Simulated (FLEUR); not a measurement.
# How the ratio c/a moves the moments of EuO

Wanted: the trend of the moments of EuO with the ratio c/a.

Program: FLEUR MaX-R8.1. Level of theory: PBE with U = 6 eV on Eu f; all-electron FLAPW, Dirac cores, scalar-relativistic bands. Results are calculated unless marked as measured.

## Step 1: Starting point

Symmetry: Fm-3m, No. 225, cubic system. Conventional cell: a = 5.144 Å, b = 5.144 Å, c = 5.144 Å, α = 90.00°, β = 90.00°, γ = 90.00°. Nearest to Eu lie 6 O at 2.57 Å. O has 6 Eu at 2.57 Å nearest. Farther neighbours and most contacts between anions are not listed.

Structure file:

```xyz
2
Lattice="0.0000 2.5720 2.5720 2.5720 0.0000 2.5720 2.5720 2.5720 0.0000" Properties=species:S:1:pos:R:3 pbc="T T T"
Eu    0.0000    0.0000    0.0000
O     2.5720    2.5720    2.5720
```

## Step 2: Factor 1, start ferro +

The scan starts at the cell as given. A Hubbard U acts on the open shell, since semilocal functionals spread its electrons too much.

Lengths along (0, 0, 1) take the factor and those normal to it its inverse root, so the volume stays. Atoms keep their fractional places. Spheres, Kmax and the mesh are the same at all points, the spheres being those of the tightest cell. The file n_mmp_mat seeds the f occupations with whole cubic orbitals by Hund's first rule, so that the U acts from the first pass. inpgen writes inp.xml from crystal.txt; cutoffs, mixing, functional, smearing and local orbitals are then set in the file. The k list default-1 (kpts.xml, not shown) is a Γ-centred 8×8×8 mesh; where the ranks do not divide the number of points, some are split in two of half the weight.

inp.xml

```
<?xml version="1.0" encoding="UTF-8" standalone="no"?>
<fleurInput fleurInputVersion="0.39">
   <comment>
      EuO
   </comment>
   <calculationSetup>
      <cutoffs Kmax="3.9" Gmax="11.7" GmaxXC="11.7" numbands="0"/>
      <scfLoop itmax="110" minDistance="0.0001" maxIterBroyd="15" imix="Anderson" alpha="0.05" precondParam="0.0" spinf="2.0" sdNocoIR="T"/>
      <coreElectrons ctail="T" frcor="F" kcrel="0" coretail_lmax="0"/>
      <xcFunctional name="pbe" relativisticCorrections="F"/>
      <magnetism jspins="2"/>
      <soc l_soc="F" theta="0.0" phi="0.0" spav="F"/>
      <expertModes spex="0" secvar="F"/>
      <geometryOptimization l_f="F" forcealpha="1.0" forcemix="BFGS" epsdisp="0.00001" epsforce="0.00001"/>
      <ldaU l_linMix="F" mixParam="0.05" spinf="1.0"/>
   </calculationSetup>
   <cell>
      <bzIntegration valenceElectrons="23.0" mode="hist" fermiSmearingEnergy="0.00183747">
         <kPointListSelection listName="default-1"/>
         <xi:include xmlns:xi="http://www.w3.org/2001/XInclude" href="kpts.xml"> </xi:include>
      </bzIntegration>
      <xi:include xmlns:xi="http://www.w3.org/2001/XInclude" href="sym.xml"> </xi:include>
      <bulkLattice scale="1.0">
         <bravaisMatrix>
            <row-1>    0.0000000000000000     4.8602811061649698     4.8602811061649698</row-1>
            <row-2>    4.8602811061649698     0.0000000000000000     4.8602811061649698</row-2>
            <row-3>    4.8602811061649698     4.8602811061649698     0.0000000000000000</row-3>
         </bravaisMatrix>
      </bulkLattice>
   </cell>
   <atomSpecies>
      <species name="Europium (7.000" element="Eu" atomicNumber="63">
         <mtSphere radius="2.72" gridPoints="899" logIncrement="0.015"/>
         <atomicCutoffs lmax="10" lnonsphr="8"/>
         <electronConfig flipSpins="F">
            <coreConfig>(1s1/2) (2s1/2) (2p1/2) (2p3/2) (3s1/2) (3p1/2) (3p3/2) (4s1/2) (3d3/2) (3d5/2) (4p1/2) (4p3/2) (4d3/2) (4d5/2)</coreConfig>
            <valenceConfig>(5s1/2) (5p1/2) (5p3/2) (6s1/2) (4f5/2) (4f7/2)</valenceConfig>
            <stateOccupation state="(4f5/2)" spinUp="3.0" spinDown="0.0"/>
            <stateOccupation state="(4f7/2)" spinUp="4.0" spinDown="0.0"/>
         </electronConfig>
         <energyParameters s="6" p="6" d="5" f="4"/>
         <ldaU l="3" U="6.0" J="0.0" l_amf="F"/>
         <lo type="SCLO" l="0" n="5" eDeriv="0"/>
         <lo type="SCLO" l="1" n="5" eDeriv="0"/>
      </species>
      <species name="Oxygen (O)" element="O" atomicNumber="8">
         <mtSphere radius="1.54" gridPoints="509" logIncrement="0.021"/>
         <atomicCutoffs lmax="6" lnonsphr="4"/>
         <electronConfig flipSpins="F">
            <coreConfig>(1s1/2)</coreConfig>
            <valenceConfig>(2s1/2) (2p1/2) (2p3/2)</valenceConfig>
            <stateOccupation state="(2p1/2)" spinUp="0.666667" spinDown="0.666667"/>
            <stateOccupation state="(2p3/2)" spinUp="1.333333" spinDown="1.333333"/>
         </electronConfig>
         <energyParameters s="2" p="2" d="3" f="4"/>
      </species>
   </atomSpecies>
   <atomGroups>
      <atomGroup species="Europium (7.000">
         <relPos label="                   1">.0000000000 .0000000000 .0000000000</relPos>
         <force calculate="T" relaxXYZ="TTT"/>
      </atomGroup>
      <atomGroup species="Oxygen (O)">
         <relPos label="                   2">1.000/2.000 1.000/2.000 1.000/2.000</relPos>
         <force calculate="T" relaxXYZ="TTT"/>
      </atomGroup>
   </atomGroups>
   <output dos="F" band="F" slice="F">
      <bandDOS minEnergy="-.5*Htr" maxEnergy="0.5*Htr" sigma="0.015" storeEVData="T"/>
      <plotting iplot="0" polar="F">
         <plot TwoD="T" vec1="  1.0  0.0  0.0" vec2="  0.0  1.0  0.0" vec3="  0.0  0.0  1.0" zero="  0.0  0.0  0.0" file="plot"/>
      </plotting>
      <moessbauerParams electricFieldGradient="F" isomerShift="F" coreHyperfine="F" valenceHyperfine="F"/>
   </output>
</fleurInput>
```

crystal.txt

```
EuO
&input film=F cartesian=F /
0.00000000000  2.57195000000  2.57195000000
2.57195000000  0.00000000000  2.57195000000
2.57195000000  2.57195000000  0.00000000000
1.8897261246
1.0 1.0 1.0

2
63 0.00000000000  0.00000000000  0.00000000000 : 7.000
8 0.50000000000  0.50000000000  0.50000000000

&kpt div1=8 div2=8 div3=8 gamma=T /
```

Command:

```sh
$ OMP_NUM_THREADS=1 inpgen -f crystal.txt > inpgen.log  # inp.xml is then edited as shown
$ OMP_NUM_THREADS=1 mpirun -n 4 fleur_MPI > fleur.log
```

Output:

```text
Welcome to FLEUR        (www.flapw.de)
      MaX-Release 8.1          (www.max-centre.eu)

 ========== k-point set info ==========
 Selected k-point list: default-1
 k-point list type: mesh
 0 x 0 x 0
 Number of k points: 32

 ------------Calculation Setup---------------------------
 Number of MPI-tasks      :            4
 Number of PE/node        :            4
 Number of OMP-threads    :            1
 k-points in parallel     :            4
 pe's per k-point         :            1
 No of k-point loops      :            8
 Eigenvalue solver        :       lapack
 Number of basis functions:          271
 Approximate size of matrices (H+S) per k-point:         0.001 GB
 --------------------------------------------------------
 Iteration:     1   Distance:      19.64209663 me/bohr^3
 Iteration:     2   Distance:      16.16439802 me/bohr^3
 Iteration:     3   Distance:       6.33775210 me/bohr^3
 Iteration:     4   Distance:       5.74410188 me/bohr^3
 Iteration:     5   Distance:       3.93717546 me/bohr^3
 Iteration:     6   Distance:       0.72845508 me/bohr^3
 Iteration:     7   Distance:       0.64408821 me/bohr^3
 Iteration:     8   Distance:       0.38814777 me/bohr^3
 Iteration:     9   Distance:       0.14461885 me/bohr^3
 Iteration:    10   Distance:       0.06009605 me/bohr^3
 Iteration:    11   Distance:       0.04084225 me/bohr^3
 Iteration:    12   Distance:       0.00917252 me/bohr^3
 Iteration:    13   Distance:       0.01739688 me/bohr^3
 Iteration:    14   Distance:       0.00151205 me/bohr^3
 Iteration:    15   Distance:       0.00115249 me/bohr^3
 Iteration:    16   Distance:       0.00102225 me/bohr^3
 Iteration:    17   Distance:       0.00060380 me/bohr^3
 Iteration:    18   Distance:       0.00015380 me/bohr^3
 Iteration:    19   Distance:       0.00008320 me/bohr^3

 ********************************************************************
 Run finished successfully
 Stop message:
   all done
 ********************************************************************

--- out.xml (last complete iteration) ---
<iteration numberForCurrentRun="   19" overallNumber="   19">
         [... left out ...]
         <bandgap value="0.2812679914" units="eV"/>
         <sumValenceSingleParticleEnergies value="-0.9885947893" units="Htr"/>
         <FermiEnergy value="0.3407617134" units="Htr"/>
         <valenceDensity>
            <mtCharges spin="1">
               <mtCharge atomType="1" total="11.0375867" s="1.0369293" p="2.9190089" d="0.2096507" f="6.8652630"/>
               <mtCharge atomType="2" total="2.4156557" s="0.7640678" p="1.6491828" d="0.0020849" f="0.0002770"/>
            </mtCharges>
            <mtCharges spin="2">
               <mtCharge atomType="1" total="4.1002270" s="1.0282649" p="2.8843842" d="0.1506381" f="0.0300480"/>
               <mtCharge atomType="2" total="2.5034735" s="0.7693973" p="1.7329735" d="0.0009431" f="0.0001362"/>
            </mtCharges>
            <spinDependentCharge spin="1" total="15.0000000" interstitial="1.5467576" mtSpheres="13.4532424"/>
            <spinDependentCharge spin="2" total="8.0000000" interstitial="1.3962995" mtSpheres="6.6037005"/>
            <totalCharge value="23.0000000000"/>
         </valenceDensity>
         [... left out ...]
         <magneticMomentsInMTSpheres units="muBohr">
            <globalMagMoment atomType="1" vec="0.00000   0.00000   6.93736"/>
            <localMagMoment atomType="1" vec="0.00000   0.00000   6.93736"/>
            <globalMagMoment atomType="2" vec="0.00000   0.00000  -0.08782"/>
            <localMagMoment atomType="2" vec="0.00000   0.00000  -0.08782"/>
         </magneticMomentsInMTSpheres>
         [... left out ...]
         <totalEnergy value="   -10927.8416308244" units="Htr">
            <sumOfEigenvalues value="    -6704.5735028755">
               <coreElectrons value="-6703.5849080862"/>
               <valenceElectrons value="-0.9885947893"/>
            </sumOfEigenvalues>
            <densityCoulombPotentialIntegral value="-18250.6340046875"/>
            <densityEffectivePotentialIntegral value="-18580.2883696245"/>
            <chargeDenXCDenIntegral value="-252.3579745558"/>
            <FockExchangeEnergyValence value="0.0000000000"/>
            <FockExchangeEnergyCore value="0.0000000000"/>
         [... left out ...]
            <dftUCorrection value="-0.7423459995"/>
            <tkbTimesEntropy value="0.0000101351"/>
            <freeEnergy value="-10927.8416409594"/>
            <extrapolationTo0K value="-10927.8416358919"/>
         </totalEnergy>
         [... left out ...]
         <ldaUDensityMatrixConvergence>
            <distance spin="1" distance="0.000001"/>
            <distance spin="2" distance="0.000000"/>
         </ldaUDensityMatrixConvergence>
         <densityConvergence units="me/bohr^3">
            <chargeDensity spin="1" distance="0.0000530605"/>
            <chargeDensity spin="2" distance="0.0000400198"/>
            <overallChargeDensity distance="0.0000832029"/>
            <spinDensity distance="0.0000437180"/>
         </densityConvergence>
      </iteration>
```

Wall time 16 s (4 MPI ranks of Intel Xeon Platinum 8488C (Sapphire Rapids), shared host); peak memory 0.25 GiB.

Numbers from this step:

- free energy: -297361.7197 eV
- program's band gap on this mesh (in a metal only a level spacing): 0.2813 eV
- magnetization: 7 μB
- final state: ferromagnetic, with opposed induced moments
- largest moment: 6.937 μB

After 19 cycles the largest moment stands at 6.94 μB.

## Step 3: Factor 1, start antiferro q=(0,1/2,1/2) +-

The k list default-1 (kpts.xml, not shown) is a Γ-centred 8×4×8 mesh.

inp.xml, as its differences from that of step 2:

```diff
@@ -17,3 +17,3 @@
    <cell>
-      <bzIntegration valenceElectrons="23.0" mode="hist" fermiSmearingEnergy="0.00183747">
+      <bzIntegration valenceElectrons="46.0" mode="hist" fermiSmearingEnergy="0.00183747">
          <kPointListSelection listName="default-1"/>
@@ -25,4 +25,4 @@
             <row-1>    0.0000000000000000     4.8602811061649698     4.8602811061649698</row-1>
-            <row-2>    4.8602811061649698     0.0000000000000000     4.8602811061649698</row-2>
-            <row-3>    4.8602811061649698     4.8602811061649698     0.0000000000000000</row-3>
+            <row-2>    9.7205622123299396     0.0000000000000000     9.7205622123299396</row-2>
+            <row-3>    9.7205622123299396     4.8602811061649698     4.8602811061649698</row-3>
          </bravaisMatrix>
@@ -39,2 +39,16 @@
             <stateOccupation state="(4f7/2)" spinUp="4.0" spinDown="0.0"/>
+         </electronConfig>
+         <energyParameters s="6" p="6" d="5" f="4"/>
+         <ldaU l="3" U="6.0" J="0.0" l_amf="F"/>
+         <lo type="SCLO" l="0" n="5" eDeriv="0"/>
+         <lo type="SCLO" l="1" n="5" eDeriv="0"/>
+      </species>
+      <species name="Europium (-7.000" element="Eu" atomicNumber="63">
+         <mtSphere radius="2.72" gridPoints="899" logIncrement="0.015"/>
+         <atomicCutoffs lmax="10" lnonsphr="8"/>
+         <electronConfig flipSpins="F">
+            <coreConfig>(1s1/2) (2s1/2) (2p1/2) (2p3/2) (3s1/2) (3p1/2) (3p3/2) (4s1/2) (3d3/2) (3d5/2) (4p1/2) (4p3/2) (4d3/2) (4d5/2)</coreConfig>
+            <valenceConfig>(5s1/2) (5p1/2) (5p3/2) (6s1/2) (4f5/2) (4f7/2)</valenceConfig>
+            <stateOccupation state="(4f5/2)" spinUp="0.0" spinDown="3.0"/>
+            <stateOccupation state="(4f7/2)" spinUp="0.0" spinDown="4.0"/>
          </electronConfig>
@@ -62,4 +76,12 @@
       </atomGroup>
+      <atomGroup species="Europium (-7.000">
+         <relPos label="                   2">.0000000000 1.000/2.000 .0000000000</relPos>
+         <force calculate="T" relaxXYZ="TTT"/>
+      </atomGroup>
       <atomGroup species="Oxygen (O)">
-         <relPos label="                   2">1.000/2.000 1.000/2.000 1.000/2.000</relPos>
+         <relPos label="                   3">1.000/2.000 .0000000000 1.000/2.000</relPos>
+         <force calculate="T" relaxXYZ="TTT"/>
+      </atomGroup>
+      <atomGroup species="Oxygen (O)">
+         <relPos label="                   4">1.000/2.000 1.000/2.000 1.000/2.000</relPos>
          <force calculate="T" relaxXYZ="TTT"/>
```

crystal.txt

```
EuO
&input film=F cartesian=F /
0.00000000000  2.57195000000  2.57195000000
5.14390000000  0.00000000000  5.14390000000
5.14390000000  2.57195000000  2.57195000000
1.8897261246
1.0 1.0 1.0

4
63 0.00000000000  0.00000000000  0.00000000000 : 7.000
63 0.00000000000  0.50000000000  0.00000000000 : -7.000
8 0.50000000000  0.00000000000  0.50000000000
8 0.50000000000  0.50000000000  0.50000000000

&kpt div1=8 div2=4 div3=8 gamma=T /
```

Output:

```text
[banner, memory and clock lines left out]
Welcome to FLEUR        (www.flapw.de)
      MaX-Release 8.1          (www.max-centre.eu)

 ========== k-point set info ==========
 Selected k-point list: default-1
 k-point list type: mesh
 0 x 0 x 0
 Number of k points: 80

 [... set-up left out ...]
 Iteration:     1   Distance:      19.58279848 me/bohr^3
 Iteration:     2   Distance:      16.14687183 me/bohr^3
 Iteration:     3   Distance:       6.35675301 me/bohr^3
 Iteration:     4   Distance:       5.59191441 me/bohr^3
 Iteration:     5   Distance:       4.33332908 me/bohr^3
 Iteration:     6   Distance:       1.09023061 me/bohr^3
 Iteration:     7   Distance:       0.81195305 me/bohr^3
 Iteration:     8   Distance:       0.29942005 me/bohr^3
[... lines left out ...]
 Iteration:    14   Distance:       0.00157988 me/bohr^3
 Iteration:    15   Distance:       0.00175666 me/bohr^3
 Iteration:    16   Distance:       0.00139091 me/bohr^3
 Iteration:    17   Distance:       0.00033922 me/bohr^3
 Iteration:    18   Distance:       0.00020442 me/bohr^3
 Iteration:    19   Distance:       0.00004492 me/bohr^3

 ********************************************************************
 Run finished successfully
 Stop message:
   all done
 ********************************************************************

--- out.xml (last complete iteration) ---
<iteration numberForCurrentRun="   19" overallNumber="   19">
         [... left out ...]
         <bandgap value="0.7228324454" units="eV"/>
         <sumValenceSingleParticleEnergies value="-1.9275877834" units="Htr"/>
         <FermiEnergy value="0.3459197263" units="Htr"/>
         [... left out ...]
         <magneticMomentsInMTSpheres units="muBohr">
            <globalMagMoment atomType="1" vec="0.00000   0.00000   6.91165"/>
            <globalMagMoment atomType="2" vec="0.00000   0.00000  -6.91165"/>
            <globalMagMoment atomType="3" vec="0.00000   0.00000   0.02985"/>
            <globalMagMoment atomType="4" vec="0.00000   0.00000  -0.02985"/>
         </magneticMomentsInMTSpheres>
         [... left out ...]
         <totalEnergy value="   -21855.6817431231" units="Htr">
            <sumOfEigenvalues value="   -13408.8289465984">
               <coreElectrons value="-13406.9013588150"/>
               <valenceElectrons value="-1.9275877834"/>
            </sumOfEigenvalues>
         [... left out ...]
            <freeEnergy value="-21855.6817437666"/>
            <extrapolationTo0K value="-21855.6817434448"/>
         </totalEnergy>
         [... left out ...]
         <ldaUDensityMatrixConvergence>
            <distance spin="1" distance="0.000001"/>
            <distance spin="2" distance="0.000001"/>
         </ldaUDensityMatrixConvergence>
         <densityConvergence units="me/bohr^3">
            <chargeDensity spin="1" distance="0.0000273477"/>
            <chargeDensity spin="2" distance="0.0000273477"/>
            <overallChargeDensity distance="0.0000311988"/>
            <spinDensity distance="0.0000449245"/>
         </densityConvergence>
      </iteration>
```

Wall time 1.8 min (4 MPI ranks); peak memory 0.46 GiB.

Spin moment in the muffin-tin sphere by atom:

| atom | spin moment in the muffin-tin sphere (μB) |
| --- | --- |
| Eu1 | 6.91 |
| Eu2 | -6.91 |
| O3 | 0.03 |
| O4 | -0.03 |

Read from the output:

| Quantity | Value |
| --- | --- |
| free energy | -594723.3976 eV |
| program's band gap on this mesh (in a metal only a level spacing) | 0.7228 eV |
| magnetization | 0 μB |
| final state | antiferromagnetic |

After 19 cycles the largest moment stands at 6.91 μB.

[end of part 1 of 2]

[Logs and program files are shortened in this print: banners, set-up blocks, solver, clock and traceback lines can be left out without a mark of their own.]

[Logs are printed without paths, hosts, clocks, repeated set-up lines and the standing remarks that a program may print on its own settings, such as how far it seeks lower states.]

[Hosts, paths, dates, database ids (printed as entryN), source tags and the programs' standing remarks are cut or masked in the printed files.]

[Where a cell is said to come from a database of computed structures, the database is the Materials Project.]
